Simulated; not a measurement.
Entries from a set of simulations; values are calculated unless marked as measured.

```
! title: Anharmonic phonons and stability of InAs (F-43m)
! method: DFT PBEsol, scalar-relativistic, plane waves, PAW; PAW set soft_1
! program: unnamed code
! settings of one run: cutoff 420 eV, 8×8×8 k-mesh, Methfessel-Paxton occupations, smearing width 0.2 eV, search for lower states off, temperatures (0, 100, 300, 800) K, max frames 40, frequency error target 3 cm⁻¹ or %, atoms in the supercell 16, 2×2×2 supercell, PAW set soft 1
! cost: 4 runs, 70 min in all on 4 threads of Arm Neoverse V1, shared host (the runs of this entry)
! notes: The database entry behind the starting cell differs from later determinations by our own check (about 0.4 % short). The program’s warnings: phonon interpolation lacks dipole term. The pressure column includes 0.022 GPa of the lattice at rest on the supercell’s coarser k-mesh; in the Gaussian the ions’ motion adds +0.33 GPa at 800 K, from the supercell’s own modes alone. The cell is held fixed, the 16-atom supercell samples only its own wavevectors, and linewidths are not included; the verdicts are statistical. This functional closes the gap of a crystal that is a semiconductor, so the runs use smearing; [rest of the remark cut]
! 0 K: stable; softest mode 40.1 cm⁻¹ (harmonic 40.7); pressure 0.175 GPa
! 100 K: stable; softest mode 40.1 cm⁻¹ (harmonic 40.7); pressure 0.130 GPa
! 300 K: stable; softest mode 39.4 cm⁻¹ (harmonic 40.7); pressure 0.157 GPa
! 800 K: stable; softest mode 37.0 cm⁻¹ (harmonic 40.7); pressure 0.349 GPa
CELL_PARAMETERS angstrom
0.00000 3.04354 3.04354
3.04354 0.00000 3.04354
3.04354 3.04354 0.00000
ATOMIC_POSITIONS crystal
In 0.00000 0.00000 0.00000
As 0.25000 0.25000 0.25000
```

[Logs are printed without paths, hosts, clocks, repeated set-up lines and the standing remarks that a program may print on its own settings, such as how far it seeks lower states.]

[Hosts, paths, dates, database ids (printed as entryN), source tags and the programs' standing remarks are cut or masked in the printed files.]

[A step with changed settings may run another functional than the one named; its input shows which.]

[Pressures of single members of a volume series are the stress at the run's cutoff; with an incomplete basis they can lie off −dE/dV of the same runs, and they are not shown converged.]
